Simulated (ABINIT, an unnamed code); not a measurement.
# Quasiparticle gap of SnS2 (Berndtite-2T) in ABINIT, part 2 of 3

Wanted: ground state, empty states, screening and self-energy for SnS2 (Berndtite-2T).

ABINIT 10.8.3; PBE and many-body steps on it, plane waves. Known limits of the many-body steps: not at the basis limit; no spin-orbit coupling; coarse k mesh.

So far. Step 2 (Ground state): The gap is indirect, with the least direct gap 0.49 eV higher.

The database entry behind the starting cell differs from later determinations by our own check (c about 0.5 % short), so it need not match the best structure at ambient conditions.

**3. Bands along the symmetry lines**

Level of this step: DFT, PBE, plane waves, norm-conserving pseudopotentials (ABINIT).

Levels along a band path, at the cheap level, show where the edges lie and whether the meshes to come will hold them.

run.abi

```
acell 3*1.0 Angstrom
rprim 
  3.639000000016 -0.000000000004 0.000000000000
  -1.819500000005 3.151466444388 0.000000000000
  0.000000000000 0.000000000000 5.868000000000
ntypat 2
znucl 50 16
natom 3
typat 1 2 2
xred 
  0.000000000000 0.000000000000 0.000000000000
  0.333333333333 0.666666666667 0.250000000000
  0.666666666667 0.333333333333 0.750000000000
pp_dirpath "pseudos"
pseudos "Sn.upf, S.upf"
ecut 38
iscf -2
irdden 1
kptopt 0
nkpt 75
kpt 
  0.00000000 0.00000000 0.00000000
  0.06250000 0.00000000 0.00000000
  0.12500000 0.00000000 0.00000000
  0.18750000 0.00000000 0.00000000
  0.25000000 0.00000000 0.00000000
  0.31250000 0.00000000 0.00000000
  0.37500000 0.00000000 0.00000000
  0.43750000 0.00000000 0.00000000
  0.50000000 0.00000000 0.00000000
  0.47916667 0.04166667 0.00000000
  0.45833333 0.08333333 0.00000000
  0.43750000 0.12500000 0.00000000
  0.41666666 0.16666666 0.00000000
  0.39583333 0.20833333 0.00000000
  0.37500000 0.25000000 0.00000000
  0.35416666 0.29166666 0.00000000
  0.33333333 0.33333333 0.00000000
  0.29166666 0.29166666 0.00000000
  0.25000000 0.25000000 0.00000000
  0.20833333 0.20833333 0.00000000
  0.16666666 0.16666666 0.00000000
  0.12500000 0.12500000 0.00000000
  0.08333333 0.08333333 0.00000000
  0.04166667 0.04166667 0.00000000
  0.00000000 0.00000000 0.00000000
  0.00000000 0.00000000 0.06250000
  0.00000000 0.00000000 0.12500000
  0.00000000 0.00000000 0.18750000
  0.00000000 0.00000000 0.25000000
  0.00000000 0.00000000 0.31250000
  0.00000000 0.00000000 0.37500000
  0.00000000 0.00000000 0.43750000
  0.00000000 0.00000000 0.50000000
  0.06250000 0.00000000 0.50000000
  0.12500000 0.00000000 0.50000000
  0.18750000 0.00000000 0.50000000
  0.25000000 0.00000000 0.50000000
  0.31250000 0.00000000 0.50000000
  0.37500000 0.00000000 0.50000000
  0.43750000 0.00000000 0.50000000
  0.50000000 0.00000000 0.50000000
  0.47916667 0.04166667 0.50000000
  0.45833333 0.08333333 0.50000000
  0.43750000 0.12500000 0.50000000
  0.41666666 0.16666666 0.50000000
  0.39583333 0.20833333 0.50000000
  0.37500000 0.25000000 0.50000000
  0.35416666 0.29166666 0.50000000
  0.33333333 0.33333333 0.50000000
  0.29166666 0.29166666 0.50000000
  0.25000000 0.25000000 0.50000000
  0.20833333 0.20833333 0.50000000
  0.16666666 0.16666666 0.50000000
  0.12500000 0.12500000 0.50000000
  0.08333333 0.08333333 0.50000000
  0.04166667 0.04166667 0.50000000
  0.00000000 0.00000000 0.50000000
  0.50000000 0.00000000 0.50000000
  0.50000000 0.00000000 0.43750000
  0.50000000 0.00000000 0.37500000
  0.50000000 0.00000000 0.31250000
  0.50000000 0.00000000 0.25000000
  0.50000000 0.00000000 0.18750000
  0.50000000 0.00000000 0.12500000
  0.50000000 0.00000000 0.06250000
  0.50000000 0.00000000 0.00000000
  0.33333333 0.33333333 0.50000000
  0.33333333 0.33333333 0.43750000
  0.33333333 0.33333333 0.37500000
  0.33333333 0.33333333 0.31250000
  0.33333333 0.33333333 0.25000000
  0.33333333 0.33333333 0.18750000
  0.33333333 0.33333333 0.12500000
  0.33333333 0.33333333 0.06250000
  0.33333333 0.33333333 0.00000000
istwfk *1
nband 24
nbdbuf 2
tolwfr 1e-08
nstep 40
prtwf 0
prtvol 0
indata_prefix "in"
outdata_prefix "out"
tmpdata_prefix "tmp"
```

Command:

```bash
$ OMP_NUM_THREADS=1 mpirun -n 8 abinit run.abi > log
```

Numbers of over 12 decimals in the logs are rounded to 6 here.

The program printed:

```text
.Version 10.8.3 of ABINIT. v10.8.2 released Aug 2026.

 Symmetries : space group P-3 m 1 (#164); Bravais hP (primitive hexag.)
[... echo of the input left out ...]
== DATASET  1 ==================================================================
-   mpi_nproc: 8, omp_nthreads: 1 (-1 if OMP is not activated)

--- !DatasetInfo
iteration_state: {dtset: 1, }
dimensions: {natom: 3, nkpt: 75, mband: 24, nsppol: 1, nspinor: 1, nspden: 1, mpw: 5155, }
cutoff_energies: {ecut:  38.0, pawecutdg:  -1.0, }
electrons: {nelect:   3.40000000E+01, charge:   0.00000000E+00, occopt:   1.00000000E+00, tsmear:   1.00000000E-02, }

 Real(R)+Recip(G) space primitive vectors, cartesian coordinates (Bohr,Bohr^-1):
 R(1)=  6.8767134  0.0000000  0.0000000  G(1)=  0.1454183  0.0839573  0.0000000
 R(2)= -3.4383567  5.9554085  0.0000000  G(2)=  0.0000000  0.1679146  0.0000000
 R(3)=  0.0000000  0.0000000 11.0889129  G(3)=  0.0000000  0.0000000  0.0901802
 Unit cell volume ucvol=  4.5413131E+02 bohr^3
 Angles (23,13,12)=  9.00000000E+01  9.00000000E+01  1.20000000E+02 degrees

 getcut: wavevector=  0.0000  0.0000  0.0000  ngfft=  40  40  64
         ecut(hartree)=     38.000   => boxcut(ratio)=   2.07986

--- Pseudopotential description ------------------------------------------------
- Sn Generated using ONCVPSP code by D. R. Hamann
- 50.00000  22.00000  171031                  znucl, zion, pspdat
12 -101130 2 -1 1628                          pspcod,pspxc,lmax,lloc,mmax
     nproj     2     2     2
  pspatm : epsatm=   27.31087254
         --- l  ekb(1:nproj) -->
             0    9.701792   -0.671203
             1    4.046855   -0.266328
             2   -2.346641   -0.600143
 pspatm: atomic psp has been read  and splines computed

- S Generated using ONCVPSP code by D. R. Hamann
- 16.00000   6.00000  220131                  znucl, zion, pspdat
12 -101130 2 -1 1148                          pspcod,pspxc,lmax,lloc,mmax
     nproj     2     2     2
  pspatm : epsatm=    9.04179067
         --- l  ekb(1:nproj) -->
[...]
pspatm: atomic psp has been read  and splines computed

--------------------------------------------------------------------------------

================================================================================
 prteigrs : about to open file out_EIG
 Non-SCF case, kpt    1 (  0.00000  0.00000  0.00000), residuals and eigenvalues=
  6.69E-09  4.34E-09  8.19E-09  3.37E-09  2.78E-09  8.94E-09  5.47E-09  2.42E-09
  4.99E-09  5.17E-09  3.42E-09  2.27E-09  3.75E-09  6.78E-09  6.24E-09  9.98E-09
  5.60E-09  6.39E-09  3.65E-09  4.43E-09  8.54E-09  8.94E-09  4.13E-08  1.04E-06
 -4.5623E+00 -2.9370E+00 -2.9370E+00 -2.9367E+00 -5.9303E-01 -5.9303E-01
 -5.9136E-01 -5.9033E-01 -5.9033E-01 -3.3160E-01 -2.5474E-01 -2.9832E-02
  1.5448E-01  1.5448E-01  1.6447E-01  1.6447E-01  1.7866E-01  2.5094E-01
[...]
Non-SCF case, kpt    2 (  0.06250  0.00000  0.00000), residuals and eigenvalues=
[...]
Non-SCF case, kpt    3 (  0.12500  0.00000  0.00000), residuals and eigenvalues=
[...]
Non-SCF case, kpt   74 (  0.33333  0.33333  0.06250), residuals and eigenvalues=
[...]
Non-SCF case, kpt   75 (  0.33333  0.33333  0.00000), residuals and eigenvalues=
[...]
4.6459E-02  4.6459E-02  5.9217E-02  1.2602E-01  1.2602E-01  2.5344E-01
  4.3554E-01  4.3554E-01  4.6356E-01  4.6775E-01  5.0692E-01  5.0692E-01

--- !ResultsGS
iteration_state: {dtset: 1, }
comment   : Summary of ground state results
lattice_vectors:
- [  6.8767134,  -0.0000000,   0.0000000, ]
- [ -3.4383567,   5.9554085,   0.0000000, ]
- [  0.0000000,   0.0000000,  11.0889129, ]
lattice_lengths: [   6.87671,    6.87671,   11.08891, ]
lattice_angles: [ 90.000,  90.000, 120.000, ] # degrees, (23, 13, 12)
lattice_volume:   4.5413131E+02
convergence: {deltae:  0.000E+00, res2:  0.000E+00, residm:  9.980E-09, diffor:  0.000E+00, }
etotal    :  -2.43608558E+02
entropy   :   0.00000000E+00
fermie    :   1.78658555E-01
cartesian_stress_tensor: null
pressure_GPa: null
xred      :
- [  0.0000E+00,   0.0000E+00,   0.0000E+00, Sn]
- [  3.3333E-01,   6.6667E-01,   2.5000E-01,  S]
- [  6.6667E-01,   3.3333E-01,   7.5000E-01,  S]
cartesian_forces: null
force_length_stats: {min: null, max: null, mean: null, }

 Integrated electronic density in atomic spheres:
 ------------------------------------------------
 Atom  Sphere_radius  Integrated_density
[...]
================================================================================

 ----iterations are completed or convergence reached----

 Mean square residual over all n,k,spin=   51.351E-10; max=  99.800E-10
 reduced coordinates (array xred) for    3 atoms
[...]
0.333333333333      0.666666666667      0.250000000000
       0.666666666667      0.333333333333      0.750000000000

 cartesian coordinates (angstrom) at end:
    1      0.000000     0.000000     0.000000
    2      2e-12     2.100978     1.467000
    3      1.819500     1.050489     4.401000
 length scales=  1.889726125908  1.889726125908  1.889726125908 bohr
              =  1.000000000000  1.000000000000  1.000000000000 angstroms
 prteigrs : about to open file out_EIG
 Eigenvalues (hartree) for nkpt=  75  k points:
 kpt#   1, nband= 24, wtk=  1.00000, kpt=  0.0000  0.0000  0.0000 (reduced coord)
[...]
kpt#   2, nband= 24, wtk=  1.00000, kpt=  0.0625  0.0000  0.0000 (reduced coord)
[...]
kpt#   3, nband= 24, wtk=  1.00000, kpt=  0.1250  0.0000  0.0000 (reduced coord)
[...]
kpt#  74, nband= 24, wtk=  1.00000, kpt=  0.3333  0.3333  0.0625 (reduced coord)
[...]
kpt#  75, nband= 24, wtk=  1.00000, kpt=  0.3333  0.3333  0.0000 (reduced coord)
[...]
-0.58937   -0.23905   -0.23905   -0.08691    0.04646    0.04646    0.05922    0.12602
   0.12602    0.25344    0.43554    0.43554    0.46356    0.46775    0.50692    0.50692

== END DATASET(S) ==============================================================
================================================================================

 -outvars: echo values of variables after computation  --------
            nband          24
             nkpt          75
          spgroup         164
 [... the other variables as echoed above ...]

 Calculation completed.
```

Numbers from this step:

```yaml
gap: 1.418 eV
k_of_the_valence_top: 0.0417, 0.0417, 0
k_of_the_conduction_bottom: 0.5, 0, 0.3125
least_direct_gap: 1.946 eV
```

The gap is 1.418 eV, −0.043 eV from the run before at this level.

Electronic bands along the path, in eV, zero at the top of the highest filled band:

| point | band 14 | band 15 | band 16 | band 17 | band 18 | band 19 | band 20 | band 21 |
| --- | --- | --- | --- | --- | --- | --- | --- | --- |
| Γ | -0.67 | -0.39 | -0.39 | -0.01 | 1.96 | 3.65 | 5.43 | 5.43 |
| halfway | -2.21 | -1.90 | -0.20 | -0.17 | 2.61 | 4.70 | 6.16 | 6.31 |
| M | -2.78 | -2.59 | -1.06 | -0.32 | 1.71 | 4.47 | 5.91 | 6.11 |
| halfway | -3.22 | -2.74 | -1.21 | -1.11 | 2.10 | 5.81 | 6.07 | 6.77 |
| K | -3.61 | -3.26 | -1.44 | -1.44 | 2.03 | 6.98 | 6.98 | 7.74 |
| halfway | -3.33 | -1.31 | -1.19 | -0.17 | 2.78 | 5.72 | 5.78 | 6.45 |
| Γ | -0.67 | -0.39 | -0.39 | -0.01 | 1.96 | 3.65 | 5.43 | 5.43 |
| halfway | -0.72 | -0.72 | -0.32 | -0.32 | 2.65 | 3.69 | 5.29 | 5.29 |
| A | -0.75 | -0.75 | -0.25 | -0.25 | 3.12 | 3.73 | 5.16 | 5.16 |
| halfway | -1.75 | -1.64 | -1.34 | -0.42 | 2.35 | 5.14 | 6.28 | 6.41 |
| L | -2.43 | -1.84 | -0.76 | -0.67 | 1.49 | 4.69 | 5.53 | 6.35 |
| halfway | -3.48 | -2.62 | -0.59 | -0.41 | 2.37 | 5.20 | 5.92 | 6.28 |
| H | -4.13 | -3.64 | -0.37 | -0.37 | 3.07 | 5.36 | 5.36 | 7.09 |
| halfway | -2.65 | -1.77 | -0.88 | -0.78 | 2.77 | 5.35 | 6.35 | 6.43 |
| A | -0.75 | -0.75 | -0.25 | -0.25 | 3.12 | 3.73 | 5.16 | 5.16 |
| jump to L | -2.43 | -1.84 | -0.76 | -0.67 | 1.49 | 4.69 | 5.53 | 6.35 |
| halfway | -2.52 | -2.39 | -0.74 | -0.49 | 1.45 | 4.56 | 6.23 | 6.50 |
| M | -2.78 | -2.59 | -1.06 | -0.32 | 1.71 | 4.47 | 5.91 | 6.11 |
| jump to H | -4.13 | -3.64 | -0.37 | -0.37 | 3.07 | 5.36 | 5.36 | 7.09 |
| halfway | -3.90 | -3.45 | -0.89 | -0.89 | 2.52 | 6.10 | 6.10 | 7.43 |
| K | -3.61 | -3.26 | -1.44 | -1.44 | 2.03 | 6.98 | 6.98 | 7.74 |

**4. Empty states on the mesh, 3×3×4 mesh, 457 bands**

The sums over transitions need many empty states on a uniform mesh; this step solves for them.

run.abi

```
acell 3*1.0 Angstrom
rprim 
  3.639000000016 -0.000000000004 0.000000000000
  -1.819500000005 3.151466444388 0.000000000000
  0.000000000000 0.000000000000 5.868000000000
ntypat 2
znucl 50 16
natom 3
typat 1 2 2
xred 
  0.000000000000 0.000000000000 0.000000000000
  0.333333333333 0.666666666667 0.250000000000
  0.666666666667 0.333333333333 0.750000000000
pp_dirpath "pseudos"
pseudos "Sn.upf, S.upf"
ecut 38
ngkpt 3 3 4
nshiftk 1
shiftk 0 0 0
kptopt 1
chksymbreak 0
irdden 1
istwfk *1
nband 457
prtvol 0
optdriver 6
gwr_task "HDIAGO"
paral_kgb 0
occopt 1
indata_prefix "in"
outdata_prefix "out"
tmpdata_prefix "tmp"
```

The program printed:

```text
[banner, memory and clock lines left out]
.Version 10.8.3 of ABINIT. v10.8.2 released Aug 2026.

 Symmetries : space group P-3 m 1 (#164); Bravais hP (primitive hexag.)
[... echo of the input left out ...]
== DATASET  1 ==================================================================
-   mpi_nproc: 8, omp_nthreads: 1 (-1 if OMP is not activated)

--- !DatasetInfo
iteration_state: {dtset: 1, }
dimensions: {natom: 3, nkpt: 10, mband: 457, nsppol: 1, nspinor: 1, nspden: 1, mpw: 5155, }
cutoff_energies: {ecut:  38.0, pawecutdg:  -1.0, }
electrons: {nelect:   3.40000000E+01, charge:   0.00000000E+00, occopt:   1.00000000E+00, tsmear:   1.00000000E-02, }

.Using double precision arithmetic; gwpc =  8

- Reading GS density from: in_DEN

--- Pseudopotential description ------------------------------------------------
- Sn Generated using ONCVPSP code by D. R. Hamann
- 50.00000  22.00000  171031                  znucl, zion, pspdat
12 -101130 2 -1 1628                          pspcod,pspxc,lmax,lloc,mmax
     nproj     2     2     2
  pspatm : epsatm=   27.31087254
         --- l  ekb(1:nproj) -->
             0    9.701792   -0.671203
             1    4.046855   -0.266328
             2   -2.346641   -0.600143
 pspatm: atomic psp has been read  and splines computed

- S Generated using ONCVPSP code by D. R. Hamann
- 16.00000   6.00000  220131                  znucl, zion, pspdat
12 -101130 2 -1 1148                          pspcod,pspxc,lmax,lloc,mmax
     nproj     2     2     2
  pspatm : epsatm=    9.04179067
         --- l  ekb(1:nproj) -->
             0    6.774234    0.542270
             1    3.022426    0.737017
             2   -5.033160   -1.531047
 pspatm: atomic psp has been read  and splines computed

   1.54341143E+03                                ecore*ucvol(ha*bohr**3)

 Total charge density [el/Bohr^3]
)     Maximum=    3.3225E+00  at reduced coord.    0.9500    0.9000    0.9844
)     Minimum=    1.3347E-03  at reduced coord.    0.0000    0.0000    0.5000
   Integrated=    3.4000E+01

 === KS gaps after direct diagonalization ===
 Indirect band gap semiconductor
 Fundamental gap:     1.733 (eV)
   VBM:     4.862 (eV) at k: [ 0.0000E+00,  0.0000E+00,  0.0000E+00]
   CBM:     6.594 (eV) at k: [-3.3333E-01,  0.0000E+00,  2.5000E-01]
 Direct gap:         1.967 (eV) at k: [ 0.0000E+00,  0.0000E+00,  0.0000E+00]

== END DATASET(S) ==============================================================

 -outvars: echo values of variables after computation  --------
           etotal      0.0000000000E+00
            nband         457
             nkpt          10
          spgroup         164
 [... the other variables as echoed above ...]

 Calculation completed.
```

This step gave:

```
gap                                                           : 1.733 eV
k of the valence top                                          : 0, 0, 0
k of the conduction bottom                                    : -0.3333, 0, 0.25
least direct gap                                              : 1.967 eV
k points computed                                             : 10
lowest point of the top converged band, above the valence top : 188.3102 eV
```

On this mesh the gap is 1.733 eV. The earlier step found 1.461 eV, so this mesh misses an edge.

**5. Screening, 3×3×4 mesh, 449 bands, screening to 272.1 eV**

The RPA dielectric matrix is built and inverted for each q.

This step: RPA screening on PBE, plane waves, norm-conserving pseudopotentials.

run.abi, as its differences from that of step 4:

```diff
@@ -21,10 +21,11 @@
 chksymbreak 0
-irdden 1
 istwfk *1
-nband 457
-prtvol 0
-optdriver 6
-gwr_task "HDIAGO"
-paral_kgb 0
 occopt 1
+irdwfk 1
+optdriver 3
+nband 449
+ecuteps 10
+inclvkb 2
+awtr 1
+symchi 1
 indata_prefix "in"
```

The program printed:

```text
.Version 10.8.3 of ABINIT. v10.8.2 released Aug 2026.

 Symmetries : space group P-3 m 1 (#164); Bravais hP (primitive hexag.)
[... echo of the input left out ...]
== DATASET  1 ==================================================================
-   mpi_nproc: 8, omp_nthreads: 1 (-1 if OMP is not activated)

--- !DatasetInfo
iteration_state: {dtset: 1, }
dimensions: {natom: 3, nkpt: 10, mband: 449, nsppol: 1, nspinor: 1, nspden: 1, mpw: 5155, }
cutoff_energies: {ecut:  38.0, pawecutdg:  -1.0, }
electrons: {nelect:   3.40000000E+01, charge:   0.00000000E+00, occopt:   1.00000000E+00, tsmear:   1.00000000E-02, }

 SCREENING: Calculation of the susceptibility and dielectric matrices

 Based on a program developped by R.W. Godby, V. Olevano, G. Onida, and L. Reining.
 Incorporated in ABINIT by V. Olevano, G.-M. Rignanese, and M. Torrent.
.Using double precision arithmetic ; gwpc =  8

[... cell and pseudopotentials left out ...]
--------------------------------------------------------------------------------

 ==== K-mesh for the wavefunctions ====
 Number of points in the irreducible wedge :    10
[... list of points left out ...]
 Together with 12 symmetry operations and time-reversal symmetry
 yields    36 points in the full Brillouin Zone.

 ==== Q-mesh for the screening function ====
 Number of points in the irreducible wedge :    10
[... list of points left out ...]
 Together with 12 symmetry operations and time-reversal symmetry
 yields    36 points in the full Brillouin Zone.

 setmesh: FFT mesh size selected  =    25x   25x   48
          total number of points  =        30000

 vcoul_init : cutoff-mode = AUXILIARY_FUNCTION
 q-points for optical limit:   1
     1)      0.000010    0.000020    0.000030

- screening: taking advantage of time-reversal symmetry
- Maximum band index for partially occupied states nbvw = 17
- Remaining bands to be divided among processors   nbcw = 432
- Number of bands treated by each node ~54

 Number of electrons calculated from density =   34.0000; Expected =   34.0000
 average of density, n =  0.074868
 r_s =    1.4719
 omega_plasma =   26.3939 [eV]

 calculating chi0 at frequencies [eV] :
  1    0.000000E+00    0.000000E+00
  2    0.000000E+00    2.639395E+01

--------------------------------------------------------------------------------
  q-point number  1        q = ( 0.000000, 0.000000, 0.000000) [r.l.u.]
--------------------------------------------------------------------------------
[... chi0 elements left out ...]
 For q-point:  0.000010 0.000020 0.000030
  dielectric constant =  10.8521
  dielectric constant without local fields =  12.6302

  Average fulfillment of the sum rule on Im[epsilon] for q-point    1 :     90.57  [%]
[... wings left out ...]
  q-point number  2        q = ( 0.333333, 0.000000, 0.000000) [r.l.u.]
--------------------------------------------------------------------------------
[... chi0 elements left out ...]
  Average fulfillment of the sum rule on Im[epsilon] for q-point    2 :     92.40  [%]

 [... 8 further q-points ...]
```

This step gave:

```yaml
eps_infinity_with_local_fields_on_this_mesh_along_the_program_s_q_direction: 10.85
the_same_without_local_fields: 12.63
plasma_frequency: 26.39 eV
plane_waves_in_the_screening_matrix: 687
```

Local fields lower ε∞ by 14 %. On a Γ-centred mesh this coarse the value itself is usually too large, while a short band sum pulls it down.

(Continued in part 3 of 3.)

[Paths, hosts, dates, memory and timing lines, banners, echoed tables and standing remarks are left out of the program output.]

[Logs are printed without paths, hosts, clocks, repeated set-up lines and the standing remarks that a program may print on its own settings, such as how far it seeks lower states.]

[Runs of the session that timed out or met a known fault of the program may be left out.]

[Hosts, paths, dates, database ids (printed as entryN), source tags and the programs' standing remarks are cut or masked in the printed files.]

[G0W0 gaps are taken among the corrected bands and points alone; a level outside them can change the order at an edge.]

[Where the unnamed code stands beside ABINIT at settings called matched, ABINIT's density can come from a denser mesh and the files from another edition; pairs whose starting gaps differed by over 0.03 eV were left out, so agreement reads better than it is.]
